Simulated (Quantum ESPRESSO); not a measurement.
# Monolayer Al2ZnS4: surface electronic structure, part 9 of 9

Wanted: the bands by layer, the work function or ionisation potential, and valence spectra of monolayer Al2ZnS4.

Quantum ESPRESSO 7.5; DFT, PBEsol, plane waves, ultrasoft GBRV pseudopotentials, scalar-relativistic (the session's first sound run).

So far, work function, upper face (eV): step 5 (planar potential and vacuum level) 6.73; step 9 (LDA ultrasoft GBRV, potentials gbrv-LDA-1.5) 6.93.

### Step 13. Projected DOS and spectra

Level of this step: DFT, PBEsol, plane waves, ultrasoft GBRV pseudopotentials, scalar-relativistic; changed: K_POINTS = [8, 8, 1], mixing_beta = 0.1, mixing_mode = "plain" (Quantum ESPRESSO).

projwfc.x splits the states by atom and shell, which the spectra need, since each shell has its own cross section.

File projwfc.in:

```
&projwfc
  prefix = 'pes'
  outdir = './tmp'
  filpdos = 'pes'
  ngauss = 0
  degauss = 0.01102
  DeltaE = 0.05
  Emin = -29.24
  Emax = 12.76
/
```

Started as:

```
$ OMP_NUM_THREADS=1 mpirun -n 8 projwfc.x -in projwfc.in > projwfc.out
```

Log:

```text
[banner, memory and clock lines left out]
Program PROJWFC v.7.5 starts

          URL

     ./tmp/pes.save/

     IMPORTANT: XC functional enforced from input :
     Exchange-correlation= PBESOL
                           (   1   4  10   8   0   0   0)
     Any further DFT definition will be discarded
     Please, verify this is what you really want

     negative rho (up, down):  4.161E-04 0.000E+00

     Adding external electric field

     Computed dipole along edir(3) :
        Dipole               -0.3955 Ry au,         -1.0054 Debye
        Dipole field         -0.0026 Ry au,

        Potential amp.        0.2269 Ry
        Total length         43.5605 bohr

     Gaussian broadening (read from input): ngauss,degauss=   0    0.011020

     Calling projwave ....
     one sub-group per band group will be used

     linear algebra parallelized on   4 procs

  Problem Sizes
  natomwfc =           37
  nx       =           19
  nbnd     =           34
  nkstot   =           34
  npwx     =         1061
  nkb      =          108

     Atomic states used for projection
     (read from pseudopotential files):

     state #   1: atom   1 (S  ), wfc  1 (l=0 m= 1)
     state #   2: atom   1 (S  ), wfc  2 (l=1 m= 1)
     state #   3: atom   1 (S  ), wfc  2 (l=1 m= 2)
     state #   4: atom   1 (S  ), wfc  2 (l=1 m= 3)
     state #   5: atom   2 (Zn ), wfc  1 (l=0 m= 1)
     state #   6: atom   2 (Zn ), wfc  2 (l=1 m= 1)
     state #   7: atom   2 (Zn ), wfc  2 (l=1 m= 2)
     state #   8: atom   2 (Zn ), wfc  2 (l=1 m= 3)
     state #   9: atom   2 (Zn ), wfc  3 (l=2 m= 1)
     state #  10: atom   2 (Zn ), wfc  3 (l=2 m= 2)
     state #  11: atom   2 (Zn ), wfc  3 (l=2 m= 3)
     state #  12: atom   2 (Zn ), wfc  3 (l=2 m= 4)
     state #  13: atom   2 (Zn ), wfc  3 (l=2 m= 5)
     state #  14: atom   2 (Zn ), wfc  4 (l=0 m= 1)
     state #  15: atom   2 (Zn ), wfc  5 (l=1 m= 1)
     state #  16: atom   2 (Zn ), wfc  5 (l=1 m= 2)
     state #  17: atom   2 (Zn ), wfc  5 (l=1 m= 3)
     state #  18: atom   3 (S  ), wfc  1 (l=0 m= 1)
     state #  19: atom   3 (S  ), wfc  2 (l=1 m= 1)
     state #  20: atom   3 (S  ), wfc  2 (l=1 m= 2)
     state #  21: atom   3 (S  ), wfc  2 (l=1 m= 3)
     state #  22: atom   4 (Al ), wfc  1 (l=0 m= 1)
     state #  23: atom   4 (Al ), wfc  2 (l=1 m= 1)
     state #  24: atom   4 (Al ), wfc  2 (l=1 m= 2)
     state #  25: atom   4 (Al ), wfc  2 (l=1 m= 3)
     state #  26: atom   5 (S  ), wfc  1 (l=0 m= 1)
     state #  27: atom   5 (S  ), wfc  2 (l=1 m= 1)
     state #  28: atom   5 (S  ), wfc  2 (l=1 m= 2)
     state #  29: atom   5 (S  ), wfc  2 (l=1 m= 3)
     state #  30: atom   6 (Al ), wfc  1 (l=0 m= 1)
     state #  31: atom   6 (Al ), wfc  2 (l=1 m= 1)
     state #  32: atom   6 (Al ), wfc  2 (l=1 m= 2)
     state #  33: atom   6 (Al ), wfc  2 (l=1 m= 3)
     state #  34: atom   7 (S  ), wfc  1 (l=0 m= 1)
     state #  35: atom   7 (S  ), wfc  2 (l=1 m= 1)
     state #  36: atom   7 (S  ), wfc  2 (l=1 m= 2)
     state #  37: atom   7 (S  ), wfc  2 (l=1 m= 3)

 k =   0.0000000000  0.0000000000  0.0000000000
==== e(   1) =  -123.86360 eV ====
     psi = 0.997*[#   5]+0.001*[#   1]+0.001*[#   2]
    |psi|^2 = 1.000
==== e(   2) =   -78.20740 eV ====
     psi = 1.000*[#   6]
    |psi|^2 = 1.000
==== e(   3) =   -78.17946 eV ====
     psi = 0.765*[#   7]+0.234*[#   8]
    |psi|^2 = 1.000
==== e(   4) =   -78.17946 eV ====
     psi = 0.765*[#   8]+0.234*[#   7]
    |psi|^2 = 1.000
==== e(   5) =   -15.13817 eV ====
     psi = 0.525*[#  34]+0.261*[#  30]+0.105*[#  26]+0.040*[#  22]+0.019*[#  18]
          +0.016*[#  23]+0.012*[#  31]+0.010*[#  35]+0.004*[#  15]+0.002*[#  19]
          +0.002*[#  27]
    |psi|^2 = 0.997
==== e(   6) =   -14.47486 eV ====
     psi = 0.281*[#  26]+0.206*[#  18]+0.195*[#  22]+0.123*[#  34]+0.120*[#  31]
          +0.030*[#  15]+0.014*[#  19]+0.012*[#  27]+0.007*[#  14]+0.007*[#  30]

    |psi|^2 = 0.997
==== e(   7) =   -12.91351 eV ====
     psi = 0.386*[#  18]+0.253*[#  26]+0.189*[#  23]+0.054*[#  31]+0.027*[#  15]
          +0.020*[#  14]+0.020*[#  22]+0.018*[#  34]+0.013*[#  27]+0.012*[#   1]
          +0.003*[#  30]
    |psi|^2 = 0.997
==== e(   8) =   -11.75133 eV ====
     psi = 0.637*[#   1]+0.259*[#  14]+0.043*[#  15]+0.023*[#   9]+0.013*[#  18]
          +0.008*[#   2]+0.004*[#  19]+0.004*[#  26]+0.001*[#   5]+0.001*[#  22]

    |psi|^2 = 0.996
==== e(   9) =    -6.79431 eV ====
     psi = 0.384*[#  27]+0.113*[#  35]+0.106*[#  19]+0.101*[#  30]+0.093*[#  31]
          +0.066*[#  22]+0.038*[#  18]+0.032*[#  34]+0.025*[#   9]+0.021*[#  23]
          +0.008*[#  15]+0.004*[#  14]+0.002*[#   1]+0.002*[#  26]
    |psi|^2 = 0.994
==== e(  10) =    -5.75387 eV ====
     psi = 0.804*[#  12]+0.098*[#  11]+0.094*[#   4]+0.003*[#  17]
    |psi|^2 = 0.999
==== e(  11) =    -5.75387 eV ====
     psi = 0.804*[#  13]+0.098*[#  10]+0.094*[#   3]+0.003*[#  16]
    |psi|^2 = 0.999
==== e(  12) =    -5.27736 eV ====
     psi = 0.821*[#   9]+0.053*[#  35]+0.042*[#  19]+0.015*[#   2]+0.014*[#  14]
          +0.013*[#  30]+0.011*[#  26]+0.009*[#  31]+0.006*[#   1]+0.006*[#  27]
          +0.004*[#  34]+0.001*[#  15]
    |psi|^2 = 0.999
==== e(  13) =    -5.13942 eV ====
     psi = 0.634*[#  10]+0.252*[#  11]+0.078*[#  13]+0.031*[#  12]+0.002*[#  20]

    |psi|^2 = 0.999
==== e(  14) =    -5.13942 eV ====
     psi = 0.634*[#  11]+0.252*[#  10]+0.078*[#  12]+0.031*[#  13]+0.002*[#  21]

    |psi|^2 = 0.999
==== e(  15) =    -4.36612 eV ====
     psi = 0.438*[#  35]+0.171*[#  19]+0.079*[#   9]+0.057*[#  26]+0.055*[#  27]
          +0.041*[#  15]+0.033*[#   2]+0.029*[#  22]+0.022*[#  30]+0.018*[#  31]
          +0.014*[#   1]+0.011*[#  34]+0.008*[#  14]+0.008*[#  18]+0.005*[#  23]

    |psi|^2 = 0.990
==== e(  16) =    -3.53115 eV ====
     psi = 0.856*[#  36]+0.082*[#  32]+0.027*[#  37]+0.012*[#  28]+0.003*[#  33]

    |psi|^2 = 0.982
[...]
psi = 0.856*[#  37]+0.082*[#  33]+0.027*[#  36]+0.012*[#  29]+0.003*[#  32]

[...]
psi = 0.243*[#  19]+0.218*[#  27]+0.192*[#  35]+0.128*[#   2]+0.104*[#  15]
          +0.048*[#  14]+0.021*[#   1]+0.017*[#  18]+0.008*[#  30]+0.004*[#  26]
          +0.002*[#  23]
[...]
psi = 0.607*[#  28]+0.344*[#  20]+0.016*[#  36]+0.007*[#  32]+0.001*[#  29]
          +0.001*[#  10]
[...]
psi = 0.607*[#  29]+0.344*[#  21]+0.016*[#  37]+0.007*[#  33]+0.001*[#  28]
          +0.001*[#  11]
[...]
psi = 0.544*[#  20]+0.294*[#  28]+0.136*[#  24]+0.007*[#  36]+0.007*[#  32]
          +0.002*[#  16]+0.001*[#  10]+0.001*[#   3]
[...]
+0.002*[#  17]+0.002*[#  14]
[...]
+0.002*[#  14]+0.002*[#  17]
[...]
+0.002*[#  33]+0.002*[#  30]+0.001*[#   9]
[...]
+0.002*[#  17]+0.002*[#  18]+0.002*[#  25]+0.001*[#  34]
[...]
+0.005*[#   3]+0.003*[#  16]+0.001*[#  13]
[...]
+0.002*[#  33]+0.001*[#  18]
[...]
+0.002*[#  24]+0.002*[#  28]
[...]
+0.002*[#  26]+0.001*[#  15]
[...]
+0.001*[#   2]
[...]
+0.003*[#  15]+0.001*[#   2]+0.001*[#   4]
[...]
+0.001*[#  12]+0.001*[#  29]
[...]
k =   0.0000000000  0.4330129036  0.0000000000
[...]
psi = 0.990*[#   5]+0.005*[#   4]+0.003*[#  17]
[...]
psi = 0.999*[#   6]
[...]
psi = 0.999*[#   8]
[...]
psi = 0.998*[#   7]+0.001*[#   3]
[...]
+0.004*[#  30]+0.004*[#  17]+0.001*[#   2]
[...]
psi = 0.580*[#  13]+0.346*[#  10]+0.067*[#   3]+0.004*[#  16]
[...]
psi = 0.622*[#  10]+0.372*[#  13]+0.004*[#  20]
[...]
+0.003*[#  25]+0.002*[#   2]+0.002*[#  30]
[...]
+0.007*[#  32]+0.005*[#  16]+0.001*[#  13]
[...]
+0.003*[#  27]+0.003*[#  17]+0.002*[#   1]
[...]
k =   0.0000000000 -0.5773505381  0.0000000000
[...]
psi = 0.992*[#   5]+0.006*[#   4]
[...]
psi = 0.999*[#   6]
[...]
psi = 0.999*[#   8]
[...]
psi = 0.998*[#   7]+0.001*[#   3]
[...]
psi = 0.528*[#  10]+0.466*[#  13]+0.004*[#  20]
[...]
k =   0.1250000000  0.0721688173  0.0000000000
[...]
psi = 0.992*[#   5]+0.004*[#  16]+0.001*[#  17]
[...]
psi = 1.000*[#   6]
[...]
psi = 0.755*[#   7]+0.244*[#   8]
[...]
psi = 0.755*[#   8]+0.244*[#   7]
[...]
k =   0.1250000000  0.2165064518  0.0000000000
[...]
psi = 0.988*[#   5]+0.005*[#  17]+0.002*[#  16]+0.002*[#   4]
[...]
psi = 1.000*[#   6]
[...]
psi = 0.747*[#   8]+0.252*[#   7]
[...]
psi = 0.746*[#   7]+0.252*[#   8]
[...]
k =   0.1250000000  0.3608440863  0.0000000000
[...]
psi = 0.989*[#   5]+0.005*[#  17]+0.004*[#   4]
[...]
psi = 0.999*[#   6]
[...]
psi = 0.931*[#   8]+0.068*[#   7]
[...]
psi = 0.930*[#   7]+0.068*[#   8]
[...]
k =   0.1250000000  0.5051817208  0.0000000000
[...]
psi = 0.991*[#   5]+0.005*[#   4]
[...]
psi = 0.999*[#   6]
[...]
psi = 0.987*[#   8]+0.012*[#   7]
[...]
psi = 0.986*[#   7]+0.012*[#   8]+0.001*[#   3]
[...]
k =   0.1250000000 -0.5051817208  0.0000000000
[...]
psi = 0.991*[#   5]+0.005*[#   4]
[...]
psi = 0.999*[#   6]
[...]
psi = 0.987*[#   8]+0.012*[#   7]
[...]
psi = 0.986*[#   7]+0.012*[#   8]+0.001*[#   3]
[...]
psi = 0.195*[#
[... cut ...]
  15]
[...]
+0.001*[#  33]
[...]
+0.001*[#  18]+0.001*[#  33]+0.001*[#  37]+0.001*[#  25]
[...]
+0.003*[#   3]+0.002*[#  24]+0.002*[#  32]+0.001*[#  16]
[...]
+0.002*[#  20]+0.002*[#  25]+0.001*[#  28]
[...]
+0.002*[#  12]+0.002*[#  28]+0.002*[#  30]+0.001*[#  20]
[...]
+0.001*[#  29]+0.001*[#  37]
[...]
+0.001*[#  17]
[...]
+0.002*[#  21]+0.001*[#  14]
[...]
+0.002*[#   1]+0.002*[#  37]+0.002*[#  29]
[...]
+0.001*[#  34]+0.001*[#  36]
[...]
+0.001*[#  37]
[...]
+0.003*[#  20]+0.003*[#  22]+0.001*[#  13]+0.001*[#  21]
[...]
+0.001*[#  25]
[...]
k =   0.3750000000 -0.0721688173  0.0000000000
[...]
psi = 0.989*[#   5]+0.005*[#  16]+0.003*[#   3]
[...]
psi = 0.999*[#   6]
[...]
psi = 0.920*[#   7]+0.079*[#   8]
[...]
psi = 0.920*[#   8]+0.079*[#   7]
[...]
+0.005*[#  18]+0.004*[#  23]+0.002*[#  27]
[...]
+0.002*[#  14]+0.001*[#  33]
[...]
+0.001*[#  14]
[...]
+0.002*[#  23]+0.002*[#  13]+0.001*[#  24]
[...]
+0.001*[#  36]+0.001*[#  20]+0.001*[#  22]
[...]
+0.004*[#  14]+0.003*[#  15]+0.002*[#   3]+0.001*[#  17]
[...]
+0.001*[#  24]
[...]
+0.001*[#  25]+0.001*[#  31]
[...]
+0.001*[#  19]
[...]
+0.001*[#  18]+0.001*[#  12]
[...]
+0.001*[#   1]
[...]
+0.001*[#  26]+0.001*[#  32]+0.001*[#  22]
[...]
+0.002*[#  33]+0.001*[#  22]
    |psi|^2 = 0.989
==== e(  22) =    -2.17824 eV ====
     psi = 0.377*[#  21]+0.226*[#  29]+0.076*[#  28]+0.058*[#  20]+0.048*[#  35]
[...]
+0.002*[#  11]+0.002*[#  15]+0.001*[#  10]+0.001*[#  22]
    |psi|^2 = 0.985
==== e(  23) =    -1.81861 eV ====
     psi = 0.263*[#  19]+0.235*[#   3]+0.082*[#  15]+0.055*[#  28]+0.050*[#   2]
[...]
+0.001*[#  24]+0.001*[#  33]+0.001*[#  35]
    |psi|^2 = 0.986
==== e(  24) =    -0.63882 eV ====
     psi = 0.566*[#   4]+0.086*[#  17]+0.086*[#   3]+0.072*[#  16]+0.046*[#   2]
[...]
+0.003*[#  25]+0.002*[#  28]+0.001*[#  29]+0.001*[#   9]
    |psi|^2 = 0.992
==== e(  25) =     0.00366 eV ====
     psi = 0.679*[#   2]+0.098*[#  19]+0.045*[#   4]+0.033*[#  15]+0.017*[#   9]
[...]
|psi|^2 = 0.990
==== e(  26) =     1.79779 eV ====
     psi = 0.253*[#  32]+0.155*[#  22]+0.061*[#  33]+0.059*[#  31]+0.056*[#  34]
[...]
+0.016*[#  20]+0.015*[#  25]+0.013*[#  29]+0.011*[#  19]+0.010*[#  24]
          +0.008*[#  28]+0.005*[#  27]+0.004*[#  18]+0.004*[#  36]+0.003*[#  26]
          +0.003*[#  15]+0.002*[#   2]
    |psi|^2 = 0.865
==== e(  27) =     2.76152 eV ====
     psi = 0.247*[#  30]+0.168*[#  22]+0.090*[#  36]+0.044*[#  20]+0.043*[#  28]
          +0.027*[#  37]+0.023*[#  26]+0.022*[#  34]+0.021*[#  23]+0.018*[#  27]
          +0.018*[#  21]+0.016*[#  29]+0.014*[#  35]+0.010*[#  32]+0.009*[#  24]
          +0.008*[#  25]+0.008*[#  31]+0.007*[#  19]+0.003*[#   4]+0.003*[#  16]
          +0.003*[#  33]+0.002*[#  14]+0.002*[#  15]+0.001*[#   1]
    |psi|^2 = 0.811
==== e(  28) =     3.13577 eV ====
     psi = 0.127*[#  30]+0.127*[#  31]+0.112*[#  22]+0.076*[#  33]+0.055*[#  27]
          +0.040*[#  36]+0.038*[#  26]+0.030*[#  28]+0.030*[#  35]+0.030*[#  20]
          +0.029*[#  32]+0.026*[#  37]+0.024*[#  24]+0.021*[#  21]+0.013*[#  29]
          +0.005*[#  18]+0.004*[#  19]+0.004*[#  25]
    |psi|^2 = 0.796
==== e(  29) =     3.99617 eV ====
     psi = 0.214*[#  32]+0.178*[#  33]+0.069*[#  25]+0.064*[#  31]+0.059*[#  34]
          +0.053*[#  37]+0.022*[#  23]+0.019*[#  30]+0.014*[#  24]+0.011*[#  18]
```

Wall time 2.1 s (8 MPI ranks of Arm Neoverse N1, shared host).

The run finished with changed settings (K_POINTS = [8, 8, 1], mixing_beta = 0.1 and mixing_mode = "plain"); it serves as a test.

The two runs compared:

```tsv
quantity	this run	sound run	difference
share of occupied states in no projected shell (of the occupied states in the window)	0.0067	0.0069	-2.0e-4
DOS at the Fermi level (states/eV/cell)	1.2875	0.9653	0.322
```

### Step 14. What came out

| Quantity | Value |
| --- | --- |
| work function | 6.73 eV (other face 3.44 eV) |

**Reading.** The Fermi level of monolayer Al2ZnS4 lies 6.73 eV (other face 3.44 eV) below the vacuum. At 21.2 eV the valence spectrum has its highest listed peaks within 10.8 eV at 0.7 eV (S 3p), 2.7 eV (S 3p), 4.4 eV (S 3p) and 6.1 eV (S 3p). At 1486.7 eV the valence spectrum has its highest listed peak within 13 eV at 6.0 eV (Zn 3d). The shell named is the one with most of the intensity, cross sections included, not always the one with most states there. In the main run, from 1486.7 eV towards hard X-rays the S 3s share grows by 36 points, as its cross section falls more slowly with photon energy than those of the shells it gains on. The structure comes from a computed Materials Project entry, not from a measurement. The in-plane lattice is the parent's, not this functional's own. Semilocal functionals put filled localised shells such as Zn 3d too near the top of the filled states. Small or evenly spaced maxima in the DOS and spectra can be ripples of the k-mesh.

[Logs are printed without paths, hosts, clocks, repeated set-up lines and the standing remarks that a program may print on its own settings, such as how far it seeks lower states.]

[Hosts, paths, dates, database ids (printed as entryN), source tags and the programs' standing remarks are cut or masked in the printed files.]

[Maps of the electrostatic potential energy from the unnamed code leave out the sawtooth potential of an applied field or a dipole correction, so their vacuum need not be flat; work functions include it.]
